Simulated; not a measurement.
## CaF2 (Fluorite): G0W0 under other settings

A base run on CaF2 (Fluorite), then changed inputs.

Calculated with an electronic-structure code; G0W0 on PBE, plane waves, PAW.

## (1) The starting structure

It takes space group Fm-3m (No. 225, cubic). Conventional cell: a = 5.462 Å, b = 5.462 Å, c = 5.462 Å, α = 90.00°, β = 90.00°, γ = 90.00°. Nearest to Ca lie 8 F at 2.37 Å. Nearest to F lie 4 Ca at 2.37 Å. Farther neighbours and most contacts between anions are not listed.

The cell and positions come from the Crystallography Open Database and are kept as given unless a step says otherwise. The default PAW set here is soft_2. Its files were made with PBE.

## (2) The base run: 4×4×4 mesh, 121 empty bands, screening to 120 eV

G0W0 replaces the xc potential by the self-energy, built once from these orbitals. Only a window of levels is corrected, while the sums run over the empty bands that the input names.

input.yaml

```yaml
crystal:
  lattice:
    - [0.0, 2.731, 2.731]
    - [2.731, 0.0, 2.731]
    - [2.731, 2.731, 0.0]
  atoms:
    - { symbol: Ca, position: [0.0, 0.0, 0.0] }
    - { symbol: F, position: [0.25, 0.25, 0.25] }
    - { symbol: F, position: [0.75, 0.75, 0.75] }
kpoints:
  mp_grid: { grid: [4, 4, 4] }
hamiltonian:
  xc: pbe
scf:
  occupations: { method: fixed }
gw:
  n_empty_bands: 121
  ecut_chi: 120
  qp_bands: [v2, c2]
  qp_kpoints: band_edges
  screening: { model: contour_deformation }
```

Command:

```bash
> dft run input.yaml --threads 3 --pin off --max-ram 92160MiB --backend cuda --events-out ev --progress --plain --runs-dir out --devices 1 --max-vram 13GiB  # rebuilt from the run's record
```

Numbers of over 12 decimals in the logs are rounded to 6 here.

Log:

```text
GPUs: using 1 of 1 available (devices: 1).
Engine: dft, x86_64-unknown-linux-gnu
Pseudopotentials: kind: paw
Pseudopotential: Ca, paw, valence charge 10, recommended cutoff 420 eV (normal), Ca.paw
Pseudopotential: F, paw, valence charge 7, recommended cutoff 420 eV (normal), F.paw
Functional definition: PBE
  parameter kappa = 0.804
  parameter beta = 0.066725
  exchange = pbe_x(kappa = kappa, mu = beta*pi^2/3)
  correlation = pbe_c(beta = beta)
device memory: the entry about to start is reckoned to put 0.8 GiB on a device that reports 68.7 GiB free (of which the cap on the GPU budget leaves the run 13.0 GiB)
GPU FFT provider: cuFFT
GPU libraries: cuBLAS 13.8.2, cuFFT 12.4.0, cuSOLVER 12.3.4
Crystal: 3 atoms, lattice volume = 40.738 Å³
Basis set: ecut = 420 eV, 821 PW (Γ)
Bands: 16, of which v1, the nominal top of the filled ones, is band 12 counted from 1 (11 counted from 0)
Symmetry: 48 space group operations
Space group: Fm-3m (ITA 225), of the structure as read, at distance tolerance 3.4e-5 Å
k-points: 8 of 64
Non-local potential: Ca, projectors of the file, l = 0: 3, l = 1: 2, l = 2: 2
Non-local potential: F, projectors of the file, l = 0: 2, l = 1: 2, l = 2: 1
PAW form: soft (Blöchl's): semilocal exchange-correlation on the pseudo side does not see the compensation charge
PAW one-centre angular grid: Ca, 110 points (default); XC on 64 Gauss nodes
PAW one-centre angular grid: F, 110 points (default); XC on 64 Gauss nodes
Initial density: superposition of atomic densities (neutral atoms: chi_scale 0, normalization atom), corrected by the library's trained network
Initial wavefunctions: pseudopotential atomic-orbital guess
GPU buffer pool allocated for 19683 grid points (all kernels)
GPU transforms: local potential and band sums: pruned to the plane-wave sphere, on 25×25×25
Functional: x = pbe(κ = 0.804, μ = 0.219515), c = pbe(β = 0.066725)
SCF iter   1: F=—  HF=-3439.803979 eV  |F-HF|=—  |Δ(HF+E_count)|=         —  Δρ=1.08e-3  dr2=3.18e-4  ethr=1.77e-3  ⟨swp⟩=4.2  Hψ=636  notcnv=0  defer=9
preconditioner: auto → none  [insulator: Δε(μ)=7.307 eV  Ē_g=18.426 eV  n_scr=14 (ndim 8)  ℏωp=27.3 eV  f_vac=0.118  ε∞_Penn≈3.2]
SCF iter   2: F=—  HF=-3439.804248 eV  |F-HF|=—  |Δ(HF+E_count)|=   2.68e-4  Δρ=1.42e-3  dr2=5.93e-4  ethr=1.32e-6  ⟨swp⟩=2.2  Hψ=308  notcnv=0  defer=14
SCF iter   3: F=—  HF=-3439.804125 eV  |F-HF|=—  |Δ(HF+E_count)|=   1.23e-4  Δρ=4.81e-4  dr2=7.72e-5  ethr=1.32e-6  ⟨swp⟩=2.0  Hψ=190  notcnv=0  defer=13
SCF iter   4: F=—  HF=-3439.804153 eV  |F-HF|=—  |Δ(HF+E_count)|=   2.76e-5  Δρ=9.76e-5  dr2=2.86e-6  ethr=3.22e-7  ⟨swp⟩=2.0  Hψ=186  notcnv=0  defer=11
iter 5 did not close the SCF: its close was put off for the readings that it lacked (scf_convergence_deferred on its scf_iter line)
[...]
Internal energy: -3439.804156 eV  (E = F + TS)
E sigma→0 (E₀):  -3439.804156 eV
Fermi energy:    3.326400 eV
--- Per-component energies (eV) ---
  E_band       = -186.470067
  E_kinetic    = 694.005417
  E_local      = -1788.710948  (includes V_loc(G=0)·N_el)
  E_nonlocal   = 210.152995
  E_hartree    = 636.789578
  E_xc         = -299.056800
  E_vxc        = -378.623382  (∫ρ·V_xc dr)
  E_paw        = -1259.598143  (= ΣΔE_a)
  E_vpaw       = -196.876274  (= ΣTr[D̂ρ^β])
  E_aug_tail   = 0.004108  (compensation charges beyond the density's cutoff)
  E_ewald      = -1633.390363
  E_smearing   = -0.000000  (= −TS)
  E_closure    = 0.000000  (closes the sum)
  Σ components = -3439.804156   (vs F -3439.804156, Δ=0.00e0)
--- Band table (eV; the first three rows and the last of 8) ---
  k-point 0: bands = [... 8 lower, 1.2228, 3.0718, 3.0718, 3.0718, 10.6274, 12.4977, 12.4977, 14.5525]
  k-point 1: bands = [... 8 lower, 1.6498, 2.5139, 2.8182, 2.8182, 11.9290, 12.6073, 12.6073, 14.1687]
  k-point 2: bands = [... 8 lower, 2.0416, 2.0900, 2.4914, 2.4914, 12.7124, 12.7124, 13.0781, 14.0692]
  k-point 7: bands = [... 8 lower, 2.2864, 2.2864, 3.0492, 3.2363, 11.7759, 13.0749, 13.2631, 13.2631]
--- G₀W₀: contour deformation, 5 samples at zero and on the imaginary axis and 1 off it, 64 q-points, 121 empty bands' worth ---
  eigenvalues of the whole cell's RPA ε∞ on this k-mesh (on a slab, of 1 + 4πα/V) = 2.1938, 2.1938, 2.1938; static W/v taken at q = 0 is 0.455824
  bands read: the sum over 133 bands ends inside a degenerate multiplet in 2 slots, whose members it reads at an even weight; the widest, k=0: bands 133 to 135 (counted from 1) at 1/3 each
  gw.qp_kpoints: band_edges: 8 of 8 stored k-points solved, in 1 pass; an edge of the gap read off the rows below is read off those points alone
  `?` marks the rows in doubt; gw_qp.tsv's column doubts and the gw_qp event give each row's grounds
    ik  band        ε_KS         Σx   Σc(E_QP)       V_xc       Z   E_QP_lin       E_QP  E_QP is
     0    11      3.0718   -31.6666     5.6168   -23.9149  0.7941     0.8886     0.9370  root
     0    12      3.0718   -31.6666     5.6168   -23.9149  0.7941     0.8886     0.9370  root
     0    13     10.6274    -5.9702    -3.3463   -10.2757  0.8837    11.5912    11.5867  root
     0    14     12.4977    -7.9353    -4.6373   -15.6105  0.8540    15.6168    15.5355  root
     1    11      2.8182   -31.2427     5.5941   -23.4784  0.7935     0.5965     0.6480  root
     1    12      2.8182   -31.2427     5.5941   -23.4784  0.7935     0.5965     0.6480  root
     1    13     11.9290    -6.9679    -3.3412   -11.5316  0.8753    13.1597    13.1515  root
     1    14     12.6073    -8.2603    -4.6073   -15.9083  0.8519    15.7309    15.6480  root
[...]
4    14     13.0378    -8.4960    -4.8095   -16.5073  0.8469    16.3405    16.2396  root ?
[...]
6    14     12.8490    -9.2746    -4.5914   -16.9886  0.8540    16.0526    15.9716  root
     7    11      3.0492   -31.4922     5.5745   -23.8175  0.7937     0.9019     0.9489  root
     7    12      3.2363   -31.9515     5.6470   -24.2035  0.7940     1.0891     1.1352  root
     7    13     11.7759    -8.2465    -3.8181   -14.4034  0.8589    14.1545    14.1147  root
     7    14     13.0749    -8.5497    -4.8176   -16.5745  0.8462    16.3844    16.2822  root ?
[key lines of the parts left out:]
SCF converged after 6 iterations
Free energy (F): -3439.804156 eV
```

Run time: 6.7 s. Hardware: 1 × NVIDIA H100 80GB HBM3 (shared by 6 runs) with 3 threads of AMD EPYC 7R13 (Zen 3), shared host; peak memory 1 GiB.

The column dr2 measures how far the density is from self-consistency, as an energy; F and HF (Harris–Foulkes) agree once it is small.

This step gave:

| Quantity | Value |
| --- | --- |
| bands summed | 133 |
| RPA ε∞ on this mesh (eigenvalues) | 2.194, 2.194, 2.194 |
| plane waves in the screening matrix | 113 |
| q-points in the mesh | 64 |
| G0W0 gap on the mesh | 10.34 eV |
| k of the valence top | 0, -0.5, -0.5 |
| k of the conduction bottom | 0, 0, 0 |
| starting gap on the mesh | 7.301 eV |
| Z at the valence top | 0.7942 |
| Z at the conduction bottom | 0.8837 |
| least direct G0W0 gap on the computed points | 10.65 eV |

The gap on the mesh goes from 7.30 eV to 10.34 eV, a correction of +3.04 eV. Between the two edge states, bare exchange in place of the xc potential would open the gap by 12.04 eV, and correlation takes back 8.99 eV.

## (3) Variant: all filled levels at the zone centre

input.yaml, the sections that differ from step 2:

```yaml
gw:
  n_empty_bands: 92
  ecut_chi: 100
  qp_bands: [lowest, c2]
  qp_kpoints: [[0, 0, 0]]
  screening: { model: contour_deformation }
# crystal, kpoints, hamiltonian, scf: as in step 2
```

Log:

```text
GPUs: using 1 of 1 available (devices: 1).
[...]
GPU FFT provider: cuFFT
GPU libraries: cuBLAS 13.8.2, cuFFT 12.4.0, cuSOLVER 12.3.4
Crystal: 3 atoms, lattice volume = 40.738 Å³
Basis set: ecut = 420 eV, 821 PW (Γ)
Bands: 16, of which v1, the nominal top of the filled ones, is band 12 counted from 1 (11 counted from 0)
Symmetry: 48 space group operations
[...]
k-points: 8 of 64
[...]
GPU buffer pool allocated for 19683 grid points (all kernels)
[...]
SCF iter   1: F=—  HF=-3439.803979 eV  |F-HF|=—  |Δ(HF+E_count)|=         —  Δρ=1.08e-3  dr2=3.18e-4  ethr=1.77e-3  ⟨swp⟩=4.2  Hψ=636  notcnv=0  defer=9
[...]
SCF iter   6: F=-3439.804156 eV  HF=-3439.804156 eV  |F-HF|=4.98e-10  |Δ(HF+E_count)|=   6.17e-9  Δρ=2.59e-6  dr2=2.08e-9  ethr=2.42e-10  ⟨swp⟩=3.4  Hψ=586  notcnv=0
SCF 1 converged in 6 iterations: F = -3439.804156 eV  dr2 = 2.08e-9
[...]
NSCF: frozen V_eff on 8 k-points
[...]
G₀W₀ screening: q 1/8
[... further progress lines ...]
[...]
SCF converged after 6 iterations
Free energy (F): -3439.804156 eV
[...]
Internal energy: -3439.804156 eV  (E = F + TS)
E sigma→0 (E₀):  -3439.804156 eV
Fermi energy:    3.326400 eV
[...]
--- Band table (eV; the first three rows and the last of 8) ---
  k-point 0: bands = [... 8 lower, 1.2228, 3.0718, 3.0718, 3.0718, 10.6274, 12.4977, 12.4977, 14.5525]
  k-point 1: bands = [... 8 lower, 1.6498, 2.5139, 2.8182, 2.8182, 11.9290, 12.6073, 12.6073, 14.1687]
  k-point 2: bands = [... 8 lower, 2.0416, 2.0900, 2.4914, 2.4914, 12.7124, 12.7124, 13.0781, 14.0692]
  k-point 7: bands = [... 8 lower, 2.2864, 2.2864, 3.0492, 3.2363, 11.7759, 13.0749, 13.2631, 13.2631]
[...]
0     1    -32.7053   -39.8179    11.4107   -26.0436  0.6922   -35.1410   -35.0689  root
     0     2    -16.6003   -39.1482    10.5373   -25.0210  0.6700   -20.0120   -20.1902  root ?
     0     3    -15.8323   -40.1415    10.6893   -26.0761  0.7155   -19.5982   -19.2084  root ?
     0     4    -13.6436   -31.8073     4.8753   -23.8196  0.8068   -16.8567   -16.7559  root ?
     0     5    -13.6436   -31.8073     4.8753   -23.8196  0.8068   -16.8567   -16.7559  root ?
     0     6    -13.6436   -31.8073     4.8753   -23.8196  0.8068   -16.8567   -16.7559  root ?
     0     7      1.2228   -29.0491     5.6321   -21.1116  0.7862    -1.1541    -1.0827  root
     0     8      1.2228   -29.0491     5.6321   -21.1116  0.7862    -1.1541    -1.0827  root
     0     9      1.2228   -29.0491     5.6321   -21.1116  0.7862    -1.1541    -1.0827  root
     0    10      3.0718   -31.6666     5.6522   -23.9149  0.7956     0.9256     0.9724  root
     0    11      3.0718   -31.6666     5.6522   -23.9149  0.7956     0.9256     0.9724  root
     0    12      3.0718   -31.6666     5.6522   -23.9149  0.7956     0.9256     0.9724  root
     0    13     10.6274    -5.9702    -3.3469   -10.2757  0.8840    11.5906    11.5861  root
     0    14     12.4977    -7.9353    -4.5816   -15.6105  0.8540    15.6767    15.5912  root
```

Run time: 3.1 s. Hardware: 1 × NVIDIA H100 80GB HBM3 (shared by 6 runs) with 3 threads; peak memory 1 GiB; 3.9 s of CPU time.

Absolute levels on the run's own zero. QP, by row:

```
k index  band  KS (eV)  Sigma_x (eV)  Sigma_c (eV)  Vxc (eV)       Z  QP linearised (eV)  QP (eV)  source          doubts
      0     1   -32.71        -39.82         11.41    -26.04  0.6922              -35.14   -35.07    root                
      0     2    -16.6        -39.15         10.54    -25.02    0.67              -20.01   -20.19    root  energies_apart
      0     3   -15.83        -40.14         10.69    -26.08  0.7155               -19.6   -19.21    root  energies_apart
      0     4   -13.64        -31.81         4.875    -23.82  0.8068              -16.86   -16.76    root  energies_apart
      0     5   -13.64        -31.81         4.875    -23.82  0.8068              -16.86   -16.76    root  energies_apart
      0     6   -13.64        -31.81         4.875    -23.82  0.8068              -16.86   -16.76    root  energies_apart
      0     7    1.223        -29.05         5.632    -21.11  0.7862              -1.154   -1.083    root                
      0     8    1.223        -29.05         5.632    -21.11  0.7862              -1.154   -1.083    root                
      0     9    1.223        -29.05         5.632    -21.11  0.7862              -1.154   -1.083    root                
      0    10    3.072        -31.67         5.652    -23.91  0.7956              0.9256   0.9724    root                
      0    11    3.072        -31.67         5.652    -23.91  0.7956              0.9256   0.9724    root                
      0    12    3.072        -31.67         5.652    -23.91  0.7956              0.9256   0.9724    root                
      0    13    10.63         -5.97        -3.347    -10.28   0.884               11.59    11.59    root                
      0    14     12.5        -7.935        -4.582    -15.61   0.854               15.68    15.59    root
```

Against the base:

```
              setting        base       variant
          empty bands         121            92
screening cutoff (eV)         120           100
         levels asked    v2 to c2  lowest to c2
         points asked  band edges   [[0, 0, 0]]
```

## (4) Variant: wavefunction cutoff

Changes to input.yaml since step 3:

```diff
@@ -18,4 +18,6 @@
   ecut_chi: 100
-  qp_bands: [lowest, c2]
-  qp_kpoints: [[0, 0, 0]]
+  qp_bands: [v2, c2]
+  qp_kpoints: band_edges
   screening: { model: contour_deformation }
+basis:
+  ecutwfc: 350
```

Log:

```text
Warning: basis.ecutwfc = 350 eV is below the records' recommended 420 eV, and the density's cutoff is lower with it unless basis.ecutrho_ratio is high enough to keep the records' density cutoff: compare with a run at a higher cutoff
GPUs: using 1 of 1 available (devices: 1).
[...]
GPU FFT provider: cuFFT
GPU libraries: cuBLAS 13.8.2, cuFFT 12.4.0, cuSOLVER 12.3.4
Crystal: 3 atoms, lattice volume = 40.738 Å³
Basis set: ecut = 350 eV, 609 PW (Γ)
Bands: 16, of which v1, the nominal top of the filled ones, is band 12 counted from 1 (11 counted from 0)
Symmetry: 48 space group operations
[...]
k-points: 8 of 64
[...]
GPU buffer pool allocated for 13824 grid points (all kernels)
[...]
SCF iter   1: F=—  HF=-3439.580211 eV  |F-HF|=—  |Δ(HF+E_count)|=         —  Δρ=7.09e-3  dr2=3.28e-3  ethr=1.77e-3  ⟨swp⟩=4.1  Hψ=648  notcnv=0  defer=8
[...]
SCF iter   6: F=-3439.581517 eV  HF=-3439.581517 eV  |F-HF|=8.76e-9  |Δ(HF+E_count)|=   4.26e-7  Δρ=7.73e-6  dr2=2.49e-8  ethr=4.17e-10  ⟨swp⟩=5.0  Hψ=512  notcnv=0
SCF 1 converged in 6 iterations: F = -3439.581517 eV  dr2 = 2.49e-8
[...]
G₀W₀ screening: q 1/8
[... further progress lines ...]
[...]
SCF converged after 6 iterations
Free energy (F): -3439.581517 eV
[...]
Internal energy: -3439.581517 eV  (E = F + TS)
E sigma→0 (E₀):  -3439.581517 eV
Fermi energy:    3.325459 eV
[...]
--- Band table (eV; the first three rows and the last of 8) ---
  k-point 0: bands = [... 8 lower, 1.2138, 3.0633, 3.0633, 3.0633, 10.6202, 12.4961, 12.4961, 14.5460]
  k-point 1: bands = [... 8 lower, 1.6409, 2.5050, 2.8138, 2.8138, 11.9226, 12.6064, 12.6064, 14.1622]
  k-point 2: bands = [... 8 lower, 2.0316, 2.0804, 2.4824, 2.4824, 12.7096, 12.7096, 13.0716, 14.0635]
  k-point 7: bands = [... 8 lower, 2.2767, 2.2767, 3.0413, 3.2273, 11.7705, 13.0721, 13.2580, 13.2580]
[...]
0    11      3.0633   -31.6489     5.6568   -23.8819  0.7957     0.9057     0.9531  root
     0    12      3.0633   -31.6489     5.6568   -23.8819  0.7957     0.9057     0.9531  root
     0    13     10.6202    -5.9627    -3.3464   -10.2688  0.8841    11.5845    11.5799  root
     0    14     12.4961    -7.9359    -4.5776   -15.6106  0.8541    15.6789    15.5932  root
     1    11      2.8138   -31.2209     5.6328   -23.4371  0.7952     0.6121     0.6628  root
     1    12      2.8138   -31.2209     5.6328   -23.4371  0.7952     0.6121     0.6628  root
     1    13     11.9226    -6.9569    -3.3255   -11.5191  0.8758    13.1679    13.1594  root
     1    14     12.6064    -8.2579    -4.5467   -15.9035  0.8521    15.7927    15.7053  root
[...]
4    14     13.0358    -8.4928    -4.7463   -16.5019  0.8471    16.4050    16.2986  root ?
[...]
6    14     12.8434    -9.2702    -4.5280   -16.9837  0.8548    16.1143    16.0290  root
     7    11      3.0413   -31.4747     5.6121   -23.7830  0.7954     0.9154     0.9616  root
     7    12      3.2273   -31.9322     5.6853   -24.1676  0.7957     1.1028     1.1481  root
     7    13     11.7705    -8.2332    -3.7695   -14.3899  0.8593    14.1995    14.1576  root
     7    14     13.0721    -8.5474    -4.7544   -16.5707  0.8464    16.4488    16.3410  root ?
```

Wall time 3.2 s (1 × NVIDIA H100 80GB HBM3 (shared by 6 runs) with 3 threads); peak memory 1 GiB; 4.6 s of CPU time.

The G0W0 gap on the mesh is 10.323 eV.

Against the base:

```csv
setting,base,variant
empty bands,121,92
screening cutoff (eV),120,100
typed cutoff,-,350
```

| quantity | variant | base |
| --- | --- | --- |
| starting gap on the mesh | 7.295 | 7.301 |
| G0W0 gap on the mesh | 10.323 | 10.345 |
| least direct G0W0 gap on the computed points | 10.627 | 10.650 |
| Z at the valence top | 0.796 | 0.794 |
| Z at the conduction bottom | 0.884 | 0.884 |

## (5) Results

```
base                                 : 10.34 eV, 6.7 s
all filled levels at the zone centre : direct gap at the listed points 10.61 eV, 3.1 s
wavefunction cutoff                  : 10.32 eV, 3.2 s
```

What this shows: All filled levels at the zone centre: only the listed points were computed; the least direct gap there is 10.61 eV, with empty bands, screening cutoff, levels asked and points asked changed against the base. Wavefunction cutoff: the gap moves by −0.02 eV and the time by a factor of 0.48 (the plane-wave cutoff goes from 420 to 350 eV). The variant differs from the base in empty bands, screening cutoff and typed cutoff together, so the change can't be laid to one of them. All runs here use a coarse mesh and modest cutoffs; they test settings and are not final values. The 4×4×4 mesh is coarse for this cell (its supercell is 15 Å along the shortest edge). The RPA ε∞ on it, from the PBE start, is 2.19; such meshes misread the long-range screening, most where the gap is narrow.

[Paths, hosts, dates, memory and timing lines, banners, echoed tables and standing remarks are left out of the program output.]

[Logs are printed without paths, hosts, clocks, repeated set-up lines and the standing remarks that a program may print on its own settings, such as how far it seeks lower states.]

[Runs of the session that timed out or met a known fault of the program may be left out.]

[Cells called generated may have been cut or substituted from an entry of the Crystallography Open Database or the Materials Project.]

[Hosts, paths, dates, database ids (printed as entryN), source tags and the programs' standing remarks are cut or masked in the printed files.]
